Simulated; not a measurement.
# Cost against accuracy in the optics of MnH2O2 (model structure)

How far do the settings move the optical read-outs of MnH2O2 (model structure)? The cell was made here by substitution or stacking, whether or not such a phase is known.

Program: an electronic-structure code. Level of theory: DFT, PBE+U, plane-wave PAW, default files, scalar-relativistic, independent-particle optical response without local fields. Results are calculated unless marked as measured.

## (1) The starting structure

The cell holds 5 atoms: 1 Mn, 2 O and 2 H. Cell: a = 3.131 Å, b = 3.131 Å, c = 31.711 Å, α = 90.0°, β = 90.0°, γ = 60.0°. All Mg replaced by Mn in a single layer of MgH2O2. Vacuum lies along c. The height across the vacuum is the one that the program set for its solve, not the one typed.

## (2) Relaxation

Spectra hang on bond lengths, so the cell is first brought to its minimum.

This step: DFT, PBE+U, plane-wave PAW, default files, scalar-relativistic, relaxation.

input.yaml reads:

```yaml
crystal:
  lattice:
    - [3.13108537, 0.0, 0.0]
    - [1.56554269, 2.71159947, 0.0]
    - [0.0, 0.0, 19.9770838]
  atoms:
    - { symbol: Mn, position: [0.3333, 0.3333, 0.5], spin: 4.0 }
    - { symbol: O, position: [0.0, 0.0, 0.5520372] }
    - { symbol: O, position: [0.6666, 0.6666, 0.4479628] }
    - { symbol: H, position: [0.9717, 0.9717, 0.5990063] }
    - { symbol: H, position: [0.6949, 0.6949, 0.4009937] }
  periodic: [true, true, false]
magnetization:
  spin_polarized: true
kpoints:
  mp_grid: { grid: [10, 10, 1] }
scf:
  occupations: { method: fermi_dirac, width: 0.05 }
hamiltonian:
  xc: pbe
  pseudopotentials: { kind: paw }
  hubbard: [{ species: Mn, l: d, u_eff: 3.9 }]
output:
  forces: true
  stress: true
relax:
  f_tol: 0.02
  max_steps: 50
  cell: {}
```

Command:

```console
> dft run input.yaml --threads 4 --pin off --max-ram 8192MiB --backend cpu --events-out ev --progress --plain --runs-dir out
```

Numbers of over 12 decimals in the logs are rounded to 6 here.

Log:

```text
[...]
- [3.390325, 9.850436597119224e-5, 0]
    - [1.695248, 2.936058, 0]
    - [0, 0, 31.711429]
  atoms:
    - { symbol: Mn, position: [0.333300, 0.333300, 0.314982] }
    - { symbol: O, position: [-2.6613172354019034e-5, -2.6613172354018692e-5, 0.348667] }
    - { symbol: O, position: [0.666627, 0.666627, 0.281298] }
    - { symbol: H, position: [0.999969, 0.999969, 0.379153] }
    - { symbol: H, position: [0.666631, 0.666631, 0.250812] }
[key lines of the parts left out:]
SCF converged after 8 iterations
Magnetization: 5.0000 μB (17.0000 up, 12.0000 down)
Free energy (F): -5065.388564 eV
Fermi energy:    -2.339807 eV
P = ½ c Tr σ = 0.0244 N/m
```

The job ended after 50 s (4 threads of Intel Xeon Platinum 8488C (Sapphire Rapids), shared host; peak memory 0.98 GiB; 3.1 min of CPU time).

With the open boundary the program solves in a cell lengthened to 31.7 Å along the normal; volumes below are of that cell.

Relaxation path:

```tsv
step	energy less that of the first step (eV)	largest force component (eV/Å)	volume (Å³)
1	0.0000	0.8582	269.24
2	-0.3789	0.3617	286.83
3	-0.4659	0.1962	304.51
4	-0.4694	0.0498	307.26
5	-0.4701	0.0181	307.26
6	-0.4709	0.0860	307.14
7	-0.4710	0.0003	307.24
8*	-0.5340	0.0097	307.24
9	-0.5373	0.0058	313.11
10	-0.5354	0.0014	316.25
11	-0.5360	0.0002	315.66
12*	-0.5428	0.0015	315.66
12*	-0.5428	0.0015	315.66
```

Relaxation steps marked * repeat the geometry before them on a plane-wave basis chosen anew for their cell, so energy and pressure can jump there.

The run keeps the 4 symmetry operations that it works with, so distortions that break them were not tested.

```tsv
cell as run	before	after	change
a (Å)	3.131	3.390	+8.3 %
b (Å)	3.131	3.390	+8.3 %
```

The atoms that moved most (Å, along periodic axes as changes of fractional coordinates times the final cell, across vacuum about the mean position):

```tsv
atom	dx	dy	dz	length
H4	0.144	0.083	0.057	0.176
H5	-0.144	-0.083	-0.057	0.176
O2	0.000	0.000	0.029	0.029
O3	0.000	0.000	-0.029	0.029
```

The relaxed structure:

```xyz
5
Lattice="3.3903 0.0001 0.0000 1.6952 2.9361 0.0000 0.0000 0.0000 31.7114" Properties=species:S:1:pos:R:3
Mn    1.6950    0.9786    9.9885
O    -0.0001   -0.0001   11.0567
O     3.3902    1.9573    8.9204
H     5.0854    2.9361   12.0235
H     3.3902    1.9573    7.9536
```

The relaxation ends with a largest force component of 0.0015 eV/Å.

## (3) Spectrum

The spectrum is a sum over vertical transitions between filled and empty bands at the fixed density, so many empty bands are needed.

This step: DFT, PBE+U, plane-wave PAW, default files, scalar-relativistic, independent-particle optical response without local fields.

input.yaml reads:

```yaml
crystal:
  lattice:
    - [3.3903245684, 9.85044e-05, 0.0]
    - [1.6952475969, 2.936057948, 0.0]
    - [0.0, 0.0, 19.07]
  atoms:
    - { symbol: Mn, position: [0.3333, 0.3333, 0.5], spin: 4.0 }
    - { symbol: O, position: [-2.66132e-05, -2.66132e-05, 0.5560137069] }
    - { symbol: O, position: [0.6666266132, 0.6666266132, 0.4439862931] }
    - { symbol: H, position: [0.9999685207, 0.9999685207, 0.6067094346] }
    - { symbol: H, position: [0.6666314793, 0.6666314793, 0.3932905654] }
magnetization:
  spin_polarized: true
kpoints:
  mp_grid: { grid: [9, 9, 1] }
scf:
  occupations: { method: gaussian, width: 0.02 }
hamiltonian:
  xc: pbe
  pseudopotentials: { kind: paw }
  hubbard: [{ species: Mn, l: d, u_eff: 3.9 }]
output:
  optics:
    e_range: [0, 20]
    de: 0.05
    sigma: 0.1
    nscf_kmesh: { grid: [12, 12, 1] }
    bands: { spectra_wanted_up_to: 20 }
```

Log:

```text
[...]
Crystal: 5 atoms, lattice volume = 189.823 Å³
Basis set: ecut = 420 eV, 3723 PW (Γ)
Bands: 22, of which v1, the nominal top of the filled ones, is band 15 counted from 1 (14 counted from 0)
[...]
k-points: 25 of 81
[...]
SCF 1 converged in 15 iterations: F = -5065.388544 eV  dr2 = 7.71e-13
[...]
SCF converged after 15 iterations
Magnetization: 5.0000 μB (17.0000 up, 12.0000 down)
[...]
Free energy (F): -5065.388544 eV
[...]
Fermi energy:    -0.228070 eV
[...]
(head of the table of spectra)
# eps_inf(xx yy zz) = 1.585534 1.585533 1.533794
# eps_inf_bands = all
# eps_inf_summed_bands(xx yy zz) = 1.558270 1.558266 1.510041
# eps_inf_completed(xx yy zz) = 1.585534 1.585533 1.533794
# k_sum = mesh_cells
# eps2_relative_error = 0.0011
# eps_inf_relative_error = 0.0046
# f_sum_n_eff(xx yy zz) = 13.658978 13.658691 14.922029 of n_electrons = 29.000000
# f_sum_n_eff_momentum_only(xx yy zz) = 10.675652 10.674446 11.856352
# n_bands = 82
# n_bands_set_by = photon_energy
# valid_up_to_ev = 25.872734
# evaluated_top_ev = 112.900000
# all_electron_strengths = true
# band_completion = completed
# lanczos_steps = 7
# wanted_up_to_ev = 20.000000
# change_inside_cells = 0.0006 (estimated)
```

Wall time 36 s (4 threads); peak memory 1.9 GiB; 2.3 min of CPU time.

This step gave:

```
magnetization                                         : 5.000 μB
absolute magnetization                                : 5.000 μB
site moments                                          : 4.314, 0.02409, 0.02409, 0.003072, 0.003072 μB
static polarisability along x                         : 0.8886 Å
onset (0.5 % absorbance, or the direct gap if higher) : 3.488 eV
strongest absorbance peak                             : 13.21 eV
peak absorbance                                       : 7.796 %
least direct gap on the mesh                          : 1.538 eV
bands summed                                          : 82
spectra valid up to                                   : 25.87 eV
program's estimate of the k-sum error in Im epsilon   : 0.11 %
electrons in the f-sum                                : 13.66
```

The absorbance of the free sheet, E ∥ x or y has structure finer than the step of the table below, so its rows give means over 0.5 eV, whole bins alone (the curve runs from 0 to 20 eV). Peaks (eV: height): 8.25: 5.65, 8.70: 6.00, 12.00: 6.80, 13.20: 7.79, 17.90: 5.19.

Absorbance of the free sheet, E ∥ x or y against photon energy; means over each step:

```tsv
photon energy (eV)	absorbance of the free sheet, E ∥ x or y (%)
1.0	0
1.5	0.0119
2.0	0.130
2.5	0.419
3.0	0.342
3.5	0.739
4.0	1.45
4.5	1.15
5.0	1.05
5.5	1.40
6.0	1.48
6.5	2.59
7.0	3.73
7.5	4.18
8.0	5.17
8.5	4.96
9.0	5.46
9.5	3.56
10.0	3.58
10.5	3.41
11.0	4.81
11.5	5.43
12.0	6.61
12.5	6.40
13.0	5.99
13.5	6.25
14.0	5.85
14.5	6.16
15.0	5.45
15.5	5.48
16.0	4.50
16.5	4.36
17.0	4.06
17.5	4.39
18.0	4.60
18.5	4.47
19.0	4.18
19.5	3.70
```

## (4) Open boundary along the normal

Images of the sheet along the normal can still act on each other, so their distance or their coupling is changed.

input.yaml, as its differences from that of step 3:

```diff
@@ -11,2 +11,3 @@
     - { symbol: H, position: [0.6666314793, 0.6666314793, 0.3932905654] }
+  periodic: [true, true, false]
 magnetization:
```

Log:

```text
[...]
Crystal: 5 atoms, lattice volume = 317.929 Å³
Basis set: ecut = 420 eV, 6239 PW (Γ)
Bands: 22, of which v1, the nominal top of the filled ones, is band 15 counted from 1 (14 counted from 0)
[...]
k-points: 25 of 81
[...]
SCF 1 converged in 16 iterations: F = -5065.388608 eV  dr2 = 1.11e-12
[...]
SCF converged after 16 iterations
Magnetization: 5.0000 μB (17.0000 up, 12.0000 down)
[...]
Free energy (F): -5065.388608 eV
[...]
Fermi energy:    -2.384512 eV
[...]
(head of the table of spectra)
# eps_inf(xx yy zz) = 1.349539 1.349533 1.318657
# eps_inf_bands = all
# eps_inf_summed_bands(xx yy zz) = 1.333066 1.333060 1.304306
# eps_inf_completed(xx yy zz) = 1.349539 1.349533 1.318657
# k_sum = mesh_cells
# eps2_relative_error = 0.0011
# eps_inf_relative_error = 0.0053
# f_sum_n_eff(xx yy zz) = 13.599137 13.599169 14.872555 of n_electrons = 29.000000
# f_sum_n_eff_momentum_only(xx yy zz) = 10.630811 10.630990 11.822192
# n_bands = 116
# n_bands_set_by = photon_energy
# valid_up_to_ev = 25.798435
# evaluated_top_ev = 112.700000
# all_electron_strengths = true
# band_completion = completed
# lanczos_steps = 6
# wanted_up_to_ev = 20.000000
# change_inside_cells = 0.0003 (estimated)
```

It took 84 s on 4 threads; peak memory 2.9 GiB.

This step gave:

* static polarisability along x: 0.8884 Å
* onset (0.5 % absorbance, or the direct gap if higher): 3.475 eV
* strongest absorbance peak: 12.71 eV
* peak absorbance: 7.143 %
* least direct gap on the mesh: 1.540 eV
* bands summed: 116
* spectra valid up to: 25.80 eV
* electrons in the f-sum: 13.60

The absorbance of the free sheet has structure finer than the step of the table below, so its rows give means over 0.5 eV, whole bins alone (the curve runs from 0 to 20 eV). Peaks (eV: height): base run 8.25: 5.65, 8.70: 6.00, 12.00: 6.80, 13.20: 7.79, 17.90: 5.19; open boundary along the normal 8.25: 6.02, 8.70: 5.60, 11.80: 6.70, 12.70: 7.14, 14.05: 6.89, 17.95: 4.97.

The runs together. Absorbance of the free sheet against photon energy; means over each step:

```tsv
photon energy (eV)	base run (%)	open boundary along the normal (%)
1.0	0	0
1.5	0.0119	0.0117
2.0	0.130	0.132
2.5	0.419	0.413
3.0	0.342	0.338
3.5	0.739	0.767
4.0	1.45	1.43
4.5	1.15	1.12
5.0	1.05	1.02
5.5	1.40	1.53
6.0	1.48	1.61
6.5	2.59	2.26
7.0	3.73	3.75
7.5	4.18	4.24
8.0	5.17	5.32
8.5	4.96	5.19
9.0	5.46	4.97
9.5	3.56	3.56
10.0	3.58	3.63
10.5	3.41	3.83
11.0	4.81	4.48
11.5	5.43	5.57
12.0	6.61	6.39
12.5	6.40	6.34
13.0	5.99	6.42
13.5	6.25	5.70
14.0	5.85	6.40
14.5	6.16	5.92
15.0	5.45	5.52
15.5	5.48	5.13
16.0	4.50	4.73
16.5	4.36	4.45
17.0	4.06	4.14
17.5	4.39	4.32
18.0	4.60	4.63
18.5	4.47	4.56
19.0	4.18	3.96
19.5	3.70	3.70
```

The static polarisability hardly moves (0.8886 to 0.8884 Å), the least direct gap stays at 1.54 eV, the onset goes from 3.49 to 3.47 eV and the strongest peak goes from 13.2 to 12.7 eV, at 2.3 times the base run's time.

## (5) Line width, 0.2 eV

Only the lines' width or shape changes, not the transitions.

input.yaml, as its differences from that of step 4:

```diff
@@ -11,3 +11,2 @@
     - { symbol: H, position: [0.6666314793, 0.6666314793, 0.3932905654] }
-  periodic: [true, true, false]
 magnetization:
@@ -26,3 +25,3 @@
     de: 0.05
-    sigma: 0.1
+    sigma: 0.2
     nscf_kmesh: { grid: [12, 12, 1] }
```

Log:

```text
[...]
Crystal: 5 atoms, lattice volume = 189.823 Å³
Basis set: ecut = 420 eV, 3723 PW (Γ)
Bands: 22, of which v1, the nominal top of the filled ones, is band 15 counted from 1 (14 counted from 0)
[...]
k-points: 25 of 81
[...]
SCF 1 converged in 15 iterations: F = -5065.388544 eV  dr2 = 7.71e-13
[...]
SCF converged after 15 iterations
Magnetization: 5.0000 μB (17.0000 up, 12.0000 down)
[...]
Free energy (F): -5065.388544 eV
[...]
Fermi energy:    -0.228070 eV
[...]
(head of the table of spectra)
# eps_inf(xx yy zz) = 1.585789 1.585788 1.533846
# eps_inf_bands = all
# eps_inf_summed_bands(xx yy zz) = 1.558965 1.558963 1.510526
# eps_inf_completed(xx yy zz) = 1.585789 1.585788 1.533846
# k_sum = mesh_cells
# eps2_relative_error = 0.0005
# eps_inf_relative_error = 0.0046
# f_sum_n_eff(xx yy zz) = 13.728594 13.728661 14.980007 of n_electrons = 29.000000
# f_sum_n_eff_momentum_only(xx yy zz) = 10.724325 10.725007 11.899243
# n_bands = 83
# n_bands_set_by = photon_energy
# valid_up_to_ev = 25.756461
# evaluated_top_ev = 113.600000
# all_electron_strengths = true
# band_completion = completed
# lanczos_steps = 7
# wanted_up_to_ev = 20.000000
# change_inside_cells = 0.0006 (estimated)
```

It took 37 s on 4 threads; peak memory 2 GiB.

Numbers from this step:

| Quantity | Value |
| --- | --- |
| static polarisability along x | 0.8890 Å |
| onset (0.5 % absorbance, or the direct gap if higher) | 3.425 eV |
| strongest absorbance peak | 13.24 eV |
| peak absorbance | 6.799 % |
| least direct gap on the mesh | 1.538 eV |
| bands summed | 83 |
| spectra valid up to | 25.76 eV |
| program's estimate of the k-sum error in Im epsilon | 0.05 % |
| electrons in the f-sum | 13.73 |

The absorbance of the free sheet has structure finer than the step of the table below, so its rows give means over 0.5 eV, whole bins alone (the curve runs from 0 to 20 eV). Peaks (eV: height): base run 8.25: 5.65, 8.70: 6.00, 12.00: 6.80, 13.20: 7.79, 17.90: 5.19; line width, 0.2 eV 8.85: 5.65, 11.90: 6.67, 13.25: 6.79, 17.85: 4.82.

The runs together. Table of absorbance of the free sheet by photon energy; means over each step:

```tsv
photon energy (eV)	base run (%)	line width, 0.2 eV (%)
1.0	0	2.3e-5
1.5	0.0119	0.0137
2.0	0.130	0.141
2.5	0.419	0.400
3.0	0.342	0.346
3.5	0.739	0.752
4.0	1.45	1.42
4.5	1.15	1.15
5.0	1.05	1.08
5.5	1.40	1.38
6.0	1.48	1.51
6.5	2.59	2.62
7.0	3.73	3.68
7.5	4.18	4.19
8.0	5.17	5.10
8.5	4.96	5.01
9.0	5.46	5.36
9.5	3.56	3.69
10.0	3.58	3.52
10.5	3.41	3.49
11.0	4.81	4.74
11.5	5.43	5.49
12.0	6.61	6.58
12.5	6.40	6.32
13.0	5.99	6.01
13.5	6.25	6.28
14.0	5.85	5.88
14.5	6.16	6.09
15.0	5.45	5.51
15.5	5.48	5.44
16.0	4.50	4.55
16.5	4.36	4.33
17.0	4.06	4.10
17.5	4.39	4.42
18.0	4.60	4.58
18.5	4.47	4.44
19.0	4.18	4.18
19.5	3.70	3.72
```

The static polarisability stays at 0.889 Å, the least direct gap stays at 1.54 eV, the onset goes from 3.49 to 3.42 eV and the strongest peak stays at 13.2 eV, at about the same cost.

## (6) The ladder

Times are for 4 threads of Intel Xeon Platinum 8488C (Sapphire Rapids), shared host. The series side by side:

```tsv
no.	run	strongest absorbance peak (eV)	onset (0.5 % absorbance, or the direct gap if higher) (eV)	static polarisability along x (Å)	least direct gap on the mesh (eV)	time	memory (GiB)
1	spectrum	13.21	3.488	0.8886	1.538	36 s	1.9
2	open boundary along the normal	12.71	3.475	0.8884	1.540	84 s	2.9
3	line width, 0.2 eV	13.24	3.425	0.8890	1.538	37 s	2.0
```

## (7) Outcome

| Property | Result |
| --- | --- |
| static polarisability along x | 0.889 Å |
| onset (0.5 % absorbance, or the direct gap if higher) | 3.49 eV |
| strongest absorbance peak | 13.2 eV |
| peak absorbance | 7.80 % |

The static polarisability changes by under 1 % in “line width, 0.2 eV” and “open boundary along the normal”. The absorbance passes 0.5 % only at 3.49 eV, 1.95 eV above the least direct gap: the lowest transitions are weak or forbidden for this polarisation, or few states take part. Excitons and phonon-assisted transitions are missing, and so are local fields. In the base run ε includes the program's bounded estimate of what the bands above those summed add. The magnetic state comes from one start and need not be the lowest. In the base run the cell is 19.1 Å high, and the in-plane polarisability is (ε − 1) times that height over 4π; a run in another cell uses its own height.

[Logs are printed without paths, hosts, clocks, repeated set-up lines and the standing remarks that a program may print on its own settings, such as how far it seeks lower states.]

[Hosts, paths, dates, database ids (printed as entryN), source tags and the programs' standing remarks are cut or masked in the printed files.]
